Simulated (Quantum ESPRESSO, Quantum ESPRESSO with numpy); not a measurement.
## ZnS: gap against imposed strain, fitted and tested on a withheld row

The database entry behind the starting cell differs from later determinations by our own check (about 0.1 % short), so it need not match the best structure at ambient conditions.

System: ZnS, 1 Zn and 1 S in the cell. From the study “ZnS under uniaxial strain along [110]”.

Method: DFT PBE, scalar-relativistic, plane waves, PseudoDojo norm-conserving pseudopotentials, table sr-pbe-0.4.1-standard (Quantum ESPRESSO 7.5). Settings shared by all rows: cutoff 84 Ry, 8×8×8 k-mesh. Under compression the gap changes by -25 meV for each per cent of compression (line through 5 points, worst residual 1 meV). Under tension the gap changes by -44 meV for each per cent of tension (line through 5 points, worst residual 0 meV). The strain splits the valence top: the next level lies 52 meV below it at -1 % and 13 meV below it at +1 %. Without spin–orbit coupling, spacings that are not well above its splitting, and the hole masses, are not those of the real crystal. Semilocal functionals usually give gaps that are too small, and light masses that are too light along with them.

Strain along [110] imposed, the two axes across it free; first free axis [1-10], second [001].

Computed values, one withheld:

| imposed strain | gap (eV) |
| --- | --- |
| -0.02 | 1.9590 |
| -0.015 | ? |
| -0.01 | 1.9858 |
| -0.005 | 1.9980 |
| 0 | 2.0087 |
| 0.005 | 1.9872 |
| 0.01 | 1.9649 |
| 0.015 | 1.9431 |
| 0.02 | 1.9214 |

**Question.** Fit the rows given and predict the gap at imposed strain = -0.015.

**Law.** Strain of this kind splits degenerate edges, and another branch bounds the gap on each side of zero, so two straight lines meet in a kink at x = 0, where x is the imposed strain. In symbols, E_g = c0 + c1 min(x, 0) + c2 max(x, 0), with gap in eV.

**Fit.** Least squares on 8 rows gives c0 = 2.00954, c1 = 2.48762 and c2 = -4.42352.

```
imposed strain  computed      fit  computed − fit
         -0.02    1.9590  1.95979        -0.00079
         -0.01    1.9858  1.98466         0.00114
        -0.005    1.9980  1.99710         0.00090
             0    2.0087  2.00954        -0.00084
         0.005    1.9872  1.98742        -0.00022
          0.01    1.9649  1.96530        -0.00040
         0.015    1.9431  1.94319        -0.00009
          0.02    1.9214  1.92107         0.00033
```

The gap moves by -24.9 meV for each per cent of compression and by -44.2 meV for each per cent of tension.

**Prediction.** At imposed strain = -0.015 the law predicts 1.97223 eV. The computed value is 1.9738 eV, 0.00157 above the prediction (0.1 % of it). The row lies between fitted rows, so this is an interpolation. The miss is 2.3 times the rms residual of the fit, 0.00068.

Measured cost of this study's runs, whether or not they are used above (Quantum ESPRESSO's pw.x, PBE, ZnS, 2 atoms, cutoff 84 Ry), all on 4 MPI ranks of Arm Neoverse V1, shared host:

| run | k-mesh | dense mesh | runs | wall time |
| --- | --- | --- | --- | --- |
| SCF | 6×6×6 | – | 1 | 4.7 s |
| cell relaxation | 8×8×8 | – | 1 | 47 s |
| SCF | 8×8×8 | – | 2 | 9.8 to 11 s each |
| states at fixed density | 16×16×16 | 16×16×16 | 1 | 29 s |
| bands at fixed density | – | – | 18 | 11 to 20 s each |
| relaxation of atoms | 8×8×8 | – | 11 | 95 s to 1.8 min each |
| states at fixed density | 8×8×8 | 8×8×8 | 8 | 19 s each |

Each time is that of one step. Some steps read the files of earlier runs, which need not all be listed here.

[Launcher and loader lines and one remark on files are left out of these logs.]

[Logs are printed without paths, hosts, clocks, repeated set-up lines and the standing remarks that a program may print on its own settings, such as how far it seeks lower states.]

[Hosts, paths, dates, database ids (printed as entryN), source tags and the programs' standing remarks are cut or masked in the printed files.]
